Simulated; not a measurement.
# AlN (F-43m): phonons and vibrational spectra, part 3 of 3

How does AlN (F-43m) vibrate, and is this structure a minimum?

DFT LDA, scalar-relativistic, plane waves, PAW.

So far. Step 3 (Tight relaxation): The forces vanish by symmetry and the pressure is -0.001 GPa, within the tolerances set. The cell now holds 10.23 Å³/atom. Step 4 (Zone-centre response): Before it was imposed, the acoustic sum rule was missed by 1.3e-4 eV/Å² and the charge sum rule by 0.0013 e. Small misses are needed for a sound result but don't prove that mesh and cutoff are converged. The lowest optical mode is real, 664 cm⁻¹. The relaxed cell has a = 4.342 Å (conventional setting).

## 5. Phonons on a q mesh (continued)

Interpolated from a 4×4×4 q mesh, with the LO-TO term (at Γ the limit along the path; where Γ stands inside the path, tables give the limit on arrival). The phonon branches at the labelled points (cm⁻¹):

```tsv
point	branch 1	branch 2	branch 3	branch 4	branch 5	branch 6
Γ	0	0	0	664	664	902
halfway	247	247	351	668	668	846
X	338	338	591	668	668	718
halfway	332	368	574	666	669	721
U	314	419	533	660	673	728
jump to K	314	419	533	660	673	728
halfway	184	289	385	656	679	817
Γ	0	0	0	664	664	902
halfway	164	164	369	660	660	844
L	227	227	583	654	654	733
halfway	289	353	536	658	680	730
W	373	419	512	661	673	724
halfway	355	371	558	664	671	722
X	338	338	591	668	668	718
```

The phonon branches as a text plot (rows in cm⁻¹):

```
    883 |****                     *********
    845 |    ***                 *         **
    808 |       **              *            **
    770 |         **         ***               *
    733 |           *********                   *****************
    695 |                  ******                    ***
    658 |********************************************************
    620 |
    582 |           ****                        ****          ***
    545 |               ***                    *    ***     **
    507 |         **       **                          *****
    470 |        *           **               *
    432 |       *         **   *             *           ***
    395 |               **  *** *                      **   **
    357 |      *      **                    *         *  ********
    319 |        **********    * *         *         * **
    282 |    ** *          **   *                   ***
    244 |      *             **  ***      *      ****
    207 |   ***                *              ***
    169 |   *                   * ***    *  **
    132 |  *                     *  *      *
     94 |  *                      ** *  * *
     56 | *                         **   *
     19 |*                           ****
         Γ           X  U|K            Γ         L        W     X
```

The phonon density of states has structure finer than the step of the table below, so its rows give means over 50 cm⁻¹, whole bins alone (the curve runs from 5 to 905 cm⁻¹). Peaks (cm⁻¹: height): 335.0: 0.0128, 515.0: 0.0133, 665.0: 0.0799, 735.0: 0.0239.

Tetrahedra on a 24×24×24 mesh, mean over bins of 10 cm-1. Interpolated from a 4×4×4 q mesh. Table of phonon density of states by wavenumber; means over each step:

wavenumber (cm⁻¹), phonon density of states (1/cm⁻¹/cell) and a bar:
```
       50     0.0002 
      100     0.0008 #
      150     0.0019 ##
      200     0.0044 ####
      250     0.0090 #########
      300     0.0110 ###########
      350     0.0100 ##########
      400     0.0068 #######
      450     0.0030 ###
      500     0.0080 ########
      550     0.0047 ####
      600     0.0002 
      650     0.0301 ##############################
      700     0.0112 ###########
      750     0.0115 ###########
      800     0.0043 ####
      850     0.0025 ##
```

The partial phonon density of states has structure finer than the step of the table below, so its rows give means over 50 cm⁻¹, whole bins alone (the curve runs from -10 to 936 cm⁻¹). Peaks (cm⁻¹: height): Al 317.4: 0.0096, 519.8: 0.0105, 662.7: 0.0171; N 668.6: 0.0500, 734.1: 0.0172.

Phonopy on the run's constants, 21x21x21 mesh, Gaussian sigma 6.8 cm-1. Interpolated from a 4×4×4 q mesh. Table of partial phonon density of states by wavenumber; means over each step; values in 1/cm⁻¹/cell:

```tsv
wavenumber (cm⁻¹)	Al	N
50	1.5e-4	7.9e-5
100	5.4e-4	2.7e-4
150	0.00131	6.2e-4
200	0.00308	0.00135
250	0.00638	0.00249
300	0.00835	0.00270
350	0.00783	0.00206
400	0.00544	0.00130
450	0.00242	7.7e-4
500	0.00679	0.00100
550	0.00441	3.4e-4
600	2.9e-4	7.3e-6
650	0.00733	0.0219
700	0.00228	0.0102
750	0.00136	0.00953
800	0.00106	0.00319
850	7.7e-4	0.00172
900	1.9e-4	3.8e-4
```

Second derivatives of the energy by pair, one row for each kind of neighbour of each atom listed. Each entry sums the pair over the periodic images of the supercell that the q mesh stands for, and in a polar crystal it holds the long-range dipole part too. Force constants by pair, by row:

```tsv
atom	neighbour	distance (Å)	third of the trace (eV/Å²)	along the pair's line (eV/Å²)
Al1	itself	0	21.75	–
Al1	N	1.88	-4.493	-8.744
Al1	Al	3.07	-0.2627	-2.515
Al1	N	3.6	-0.047	0.71
Al1	Al	4.342	-0.0349	-0.479
Al1	N	4.732	0.1366	0.6263
Al1	Al	5.318	-0.0986	-0.3707
Al1	N	5.641	0.0274	0.1908
Al1	N	5.641	0.047	0.202
N2	itself	0	21.2	–
N2	Al	1.88	-4.493	-8.744
N2	N	3.07	-0.2917	-1.832
N2	Al	3.6	-0.047	0.71
N2	N	4.342	0.0305	-0.2672
N2	Al	4.732	0.1366	0.6263
N2	N	5.318	-0.0528	-0.2851
N2	Al	5.641	0.0274	0.1908
N2	Al	5.641	0.047	0.202
```

Harmonic thermodynamic functions per atom, from the density of states. Interpolated from a 4×4×4 q mesh. Thermodynamic functions, by row:

```tsv
T (K)	F_vib (meV/atom)	S (J/mol-atom/K)	C_V (J/mol-atom/K)
0	97.98	0	0
50	97.96	0.132	0.431
100	97.69	1.087	2.895
200	94.62	5.159	9.661
300	86.69	10.17	15.04
400	73.61	14.99	18.36
500	55.78	19.32	20.35
600	33.73	23.15	21.59
700	7.95	26.54	22.4
800	-21.16	29.57	22.96
900	-53.25	32.3	23.35
1000	-88.03	34.78	23.64
```

Harmonic mean-square displacement, third of the trace. Interpolated from a 4×4×4 q mesh. Mean square displacements, by row:

```tsv
T (K)	Al1 U_eq (Å²)	N2 U_eq (Å²)
0	0.00174	0.0023
100	0.0019	0.00244
300	0.00314	0.00349
600	0.0056	0.00576
```

Symmetry leaves 8 wavevectors to solve. The lowest mode among them, the acoustic zeros apart, lies at q = (0, 0, 0.25) and is real, 164 cm⁻¹.

## 6. Another isotope

An isotope changes the mass and not the force constants, so no new electronic calculation is needed; the shifts show which modes move this element.

The same force constants with the mass of N changed from 14.007 to 15.000 u (phonopy, no LO-TO term). Both lists are sorted by frequency; levels can cross, so a row need not hold one and the same mode. Modes under 3 cm⁻¹ are left out. Isotope shifts, by row:

```tsv
q	rank	natural mass (cm⁻¹)	changed mass (cm⁻¹)
0 0 0	4	664.1	649.5
0 0 0	5	664.1	649.5
0 0 0	6	664.1	649.5
0 0 0.25	1	164	162.1
0 0 0.25	2	164	162.1
0 0 0.25	3	369.3	365.4
0 0 0.25	4	660	645
0 0 0.25	5	660	645
0 0 0.25	6	843.6	824.1
0 0 -0.5	1	226.6	224.2
0 0 -0.5	2	226.6	224.2
0 0 -0.5	3	583.3	583.3
0 0 -0.5	4	654.5	639.2
0 0 -0.5	5	654.5	639.2
0 0 -0.5	6	733.1	708.5
0 0.25 0.25	1	247.3	244.9
0 0.25 0.25	2	247.3	244.9
0 0.25 0.25	3	351.4	347.5
0 0.25 0.25	4	668.1	651.9
0 0.25 0.25	5	668.1	651.9
0 0.25 0.25	6	845.5	826.2
```

A mode of this element alone would shift by -3.37 %. The highest zone-centre frequency without the field goes from 664.1 to 649.5 cm⁻¹ (-2.2 %). The product of the frequency ratios over all optical modes at Γ is 0.935; the product rule, (m/m′)^(3k/2) (M′/M)^(3/2) with k = 1 such atoms and M the mass of the cell, gives 0.935.

## 7. What came out

* space group after relaxation (within 0.01 Å): F-43m
* volume per atom: 10.2 Å³
* gap on the k-mesh: 3.25 eV
* highest optical mode at the zone centre (no LO-TO term): 664 cm⁻¹
* top of the zone-centre spectrum with the field: 902 cm⁻¹
* lowest optical zone-centre mode: 664 cm⁻¹
* mean high-frequency dielectric constant: 4.54
* mean static dielectric constant: 8.37
* largest Born charge (third of the trace): 2.55 e
* lowest mode on the q mesh (acoustic modes at Γ apart): 164 cm⁻¹
* highest frequency on the path or at a solved wavevector: 902 cm⁻¹
* zero-point energy per atom: 98.0 meV
* heat capacity at 300 K: 15.0 J/(mol atoms K)
* vibrational entropy at 300 K: 10.2 J/(mol atoms K)
* Debye temperature (second moment): 1045 K
* imaginary modes on the 4×4×4 q mesh: none

The structure is a minimum as far as tested: no mode is imaginary at the 8 irreducible wavevectors of the 4×4×4 mesh, and the softest away from the acoustic zeros lies at 164 cm⁻¹. Without the field, the optical modes at Γ form one degenerate level at 664 cm⁻¹. The highest mode in this list at Γ, 664.1 cm⁻¹, has its largest share on N (66 % of the kinetic energy). With the macroscopic field of the longitudinal modes the top of the zone-centre spectrum lies at 902 cm⁻¹, against 664 cm⁻¹ without it. Lattice motion raises the mean dielectric constant from 4.538 to 8.367. The strongest infrared line is at 664 cm⁻¹. Averaged over orientations, the strongest Raman line at 532 nm and 300 K is at 664 cm⁻¹, among the modes without the field; their longitudinal partners can be Raman active too. On the path and the mesh, the widest gap between branches runs from 591 to 652 cm⁻¹. The program warns that the interpolation holds no quadrupole term, so branches close to Γ can be off in this crystal. These are harmonic frequencies at zero temperature: anharmonic shifts, linewidths and thermal expansion are left out.

Run time: 28 s on 4 threads of Arm Neoverse N1, shared host (DFPT phonons, LDA, AlN, 2 atoms, k-mesh 8×8×8, cutoff 420 eV, q-mesh 4×4×4).

[Logs are printed without paths, hosts, clocks, repeated set-up lines and the standing remarks that a program may print on its own settings, such as how far it seeks lower states.]

[Hosts, paths, dates, database ids (printed as entryN), source tags and the programs' standing remarks are cut or masked in the printed files.]
